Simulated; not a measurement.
# ZrSe2 (P-3m1): phonons and vibrational spectra, part 2 of 2

Wanted: phonon frequencies of ZrSe2 (P-3m1) and what follows from them.

DFT PBEsol, scalar-relativistic, plane waves, PAW.

So far. Step 3 (Bringing the structure to rest, smearing width 0.01 eV): Little changed from the start: no atom moved by 0.005 Å and no cell edge by 0.1 %. The relaxed cell has a = 3.729, c = 6.137 Å (conventional setting).

## 4. Tight relaxation (continued)

Little changed from the start: no atom moved by 0.005 Å and no cell edge by 0.1 %.

This step gave:

| Property | Result |
| --- | --- |
| pressure | 0.004127 GPa |
| gap on the k-mesh | 0.08970 eV |
| volume per atom | 24.64 Å³ |

The largest force component left is 0.14 meV/Å and the pressure is 0.004 GPa, within the tolerances set. The cell now holds 24.64 Å³/atom.

## 5. Linear response at the zone centre

The zone centre is the only wavevector solved here; it holds the modes that light can see, as far as symmetry allows. No field response is asked.

File input.yaml:

```yaml
crystal:
  lattice:
    - [3.7292541186, 0.0, 0.0]
    - [-1.8646270593, 3.2296288039, 0.0]
    - [0.0, 0.0, 6.1370325105]
  atoms:
    - { symbol: Zr, position: [0.0, 0.0, 0.0] }
    - { symbol: Se, position: [0.6666666667, 0.3333333333, 0.7413279787] }
    - { symbol: Se, position: [0.3333333333, 0.6666666667, 0.2586720213] }
kpoints:
  mp_grid: { grid: [12, 12, 6] }
hamiltonian:
  xc: pbesol
scf:
  occupations: { method: gaussian, width: 0.01 }
output:
  eigenvalues: true
phonons:
  method: dfpt
```

Run with:

```
dft run input.yaml --threads 8 --pin off --max-ram 14336MiB --backend cpu --events-out ev --progress --plain --runs-dir out
```

Numbers of over 12 decimals in the logs are rounded to 6 here.

Output:

```text
[...]
Crystal: 3 atoms, lattice volume = 73.915 Å³
Basis set: ecut = 420 eV, 1449 PW (Γ), exchange–correlation on 50×50×90 points (8 copies of the dense FFT grid, shifted against one another)
Bands: 27, of which v1, the nominal top of the filled ones, is band 22 counted from 1 (21 counted from 0)
Symmetry: 12 space group operations
k-points: 242 of 864 (irreducible under 2 space group operations, time reversal used)
[...]
SCF iter   1: F=—  HF=-14981.085869 eV  |F-HF|=—  |Δ(HF+E_count)|=         —  Δρ=2.34e-3  dr2=4.68e-3  ethr=1.77e-3  ⟨swp⟩=6.1  Hψ=25282  notcnv=0
[...]
SCF iter  10: F=-14981.084970 eV  HF=-14981.084970 eV  |F-HF|=1.82e-12  |Δ(HF+E_count)|=  4.55e-11  Δρ=4.33e-8  dr2=1.67e-12  ethr=1.00e-12  ⟨swp⟩=8.1  Hψ=30150  notcnv=0
SCF 1 converged in 10 iterations: F = -14981.084970 eV  dr2 = 1.67e-12
[...]
DFPT response loops at Γ: preconditioner auto → Resta (q_TF=auto, 2.502 Å⁻¹)  ε∞=25.9 (no band partly filled); β = 1.00, the filter's whole step (`scf.mixing.beta` (0.50) is not read by the response loops at its default; to damp them type it under 1.00, their step now; it binds the ground state too); Broyden in place of MSR1
SCF converged after 10 iterations
Free energy (F): -14981.084970 eV
[...]
Internal energy: -14981.084970 eV  (E = F + TS)
E sigma→0 (E₀):  -14981.084970 eV
Fermi energy:    9.361527 eV
[...]
--- Band table (eV; the first three rows and the last of 242) ---
  k-point 0: bands = [... 18 lower, 6.6393, 9.2879, 9.3169, 9.3169, 10.3340, 10.3340, 10.6319, 13.5161, ... 1 higher]
  k-point 1: bands = [... 18 lower, 6.6541, 8.6496, 9.2615, 9.2615, 10.3259, 10.3259, 10.8932, 13.6310, ... 1 higher]
  k-point 2: bands = [... 18 lower, 6.6847, 7.5766, 9.1543, 9.1543, 10.3090, 10.3090, 11.1017, 13.8707, ... 1 higher]
  k-point 241: bands = [... 18 lower, 6.6366, 6.6772, 7.1704, 7.5786, 10.8305, 10.9887, 12.1484, 13.4771, ... 1 higher]
--- Phonons (Γ-DFPT): 4 representative perturbations + reference, on 242 of 864 k-points (Σ response iterations 12) ---
  k mesh reduced under 2 symmetry operations, with k and −k counted as one. Each operation leaves every solved perturbation unchanged. A smaller set is not used because it would not reduce the number of displacements times k-points to solve
  ASR residual: 2.301e-5 → 0.000e0 eV/Å²; symmetrization residual: 1.440e-5 eV/Å²
  ASR residual per site (eV/Å²): 1.68e-5 2.30e-5 2.30e-5
  Γ frequencies (cm⁻¹): 0.00 0.00 0.00 106.59 106.59 144.04 144.04 189.87 246.59
  non-analytic LO–TO correction: not included (Born effective charges unavailable; polar crystals: no LO–TO splitting at Γ)
```

Run time: 28 s. Hardware: 8 threads of Arm Neoverse V2, shared host; peak memory 1.8 GiB.

Reading the cycles: dr2 is the Hartree energy of the density residual (eV), the measure of convergence; HF is the Harris–Foulkes estimate of the energy, which meets the free energy F at convergence.

Numbers from this step:

```
sum-rule residual before enforcement                    : 2.30e-5 eV/Å²
point group                                             : -3m
highest optical mode at the zone centre (no LO-TO term) : 246.6 cm⁻¹
lowest optical zone-centre mode                         : 106.6 cm⁻¹
```

Without the LO-TO term. Patterns of degenerate modes are one choice out of their space. Modes at Γ, with each element's share of the kinetic energy:

| mode | frequency (cm⁻¹) | symmetry | Zr % | Se % |
| --- | --- | --- | --- | --- |
| 1 | 0.0 | acoustic | 37 | 63 |
| 2 | 0.0 | acoustic | 37 | 63 |
| 3 | 0.0 | acoustic | 37 | 63 |
| 4 | 106.6 | Eu | 63 | 37 |
| 5 | 106.6 | Eu | 63 | 37 |
| 6 | 144.0 | Eg | 0 | 100 |
| 7 | 144.0 | Eg | 0 | 100 |
| 8 | 189.9 | A1g | 0 | 100 |
| 9 | 246.6 | A2u | 63 | 37 |

Displacements in mode 5 (106.6 cm⁻¹), the largest set to 1:
```
Zr1  0.00  1.00  0.00
Se2  0.00 -0.58  0.00
Se3  0.00 -0.58  0.00
```

Displacements in mode 9 (246.6 cm⁻¹), the largest set to 1:
```
Zr1  0.00  0.00  1.00
Se2  0.00  0.00 -0.58
Se3  0.00  0.00 -0.58
```

Before it was imposed, the acoustic sum rule was missed by 2.3e-5 eV/Å². Small misses are needed for a sound result but don't prove that mesh and cutoff are converged. The lowest optical mode is real, 107 cm⁻¹.

## 6. Outcome

```
space group after relaxation (within 0.01 Å)            : P-3m1
volume per atom                                         : 24.6 Å³
gap on the k-mesh                                       : 0.0897 eV
highest optical mode at the zone centre (no LO-TO term) : 247 cm⁻¹
lowest optical zone-centre mode                         : 107 cm⁻¹
imaginary modes at Γ (the only wavevector solved)       : none
```

**Reading.** The structure is stable against zone-centre distortions, since no mode there is imaginary; other wavevectors were not solved, so zone-boundary instabilities are untested. Without the field, the optical modes at Γ span 107 to 247 cm⁻¹. No dispersion was computed. These are harmonic frequencies at zero temperature: anharmonic shifts, linewidths and thermal expansion are left out.

Computed beside measured:

| quantity | measured | PBEsol, PAW |
| --- | --- | --- |
| band gap (gap on the k-mesh) (eV) | 1.2 | 0.09 (-1.11 eV) |
| Raman mode, Eg, in-plane (cm⁻¹) | 147 | 144 (-2.0 %) |
| Raman mode, A1g, out-of-plane (cm⁻¹) | 194 | 190 (-2.1 %) |

Measured values from arxiv:2210.12074 (2022) and pmc:10510322 (2023).

How well it matches: The band gap is off by -1.11 eV. Local and semilocal functionals usually give gaps below the measured ones. The computed gap is read on a k-mesh, which can miss the band edges. Zero-point and thermal motion shift the measured gap. The Raman mode is off by -2.0 %: good agreement. The Raman mode is off by -2.1 %: good agreement. The grades are ours: good and fair within 3 and 7 % for the Raman mode. Zero-point motion and thermal expansion are not in the computed Raman mode.

[Logs are printed without paths, hosts, clocks, repeated set-up lines and the standing remarks that a program may print on its own settings, such as how far it seeks lower states.]

[Hosts, paths, dates, database ids (printed as entryN), source tags and the programs' standing remarks are cut or masked in the printed files.]
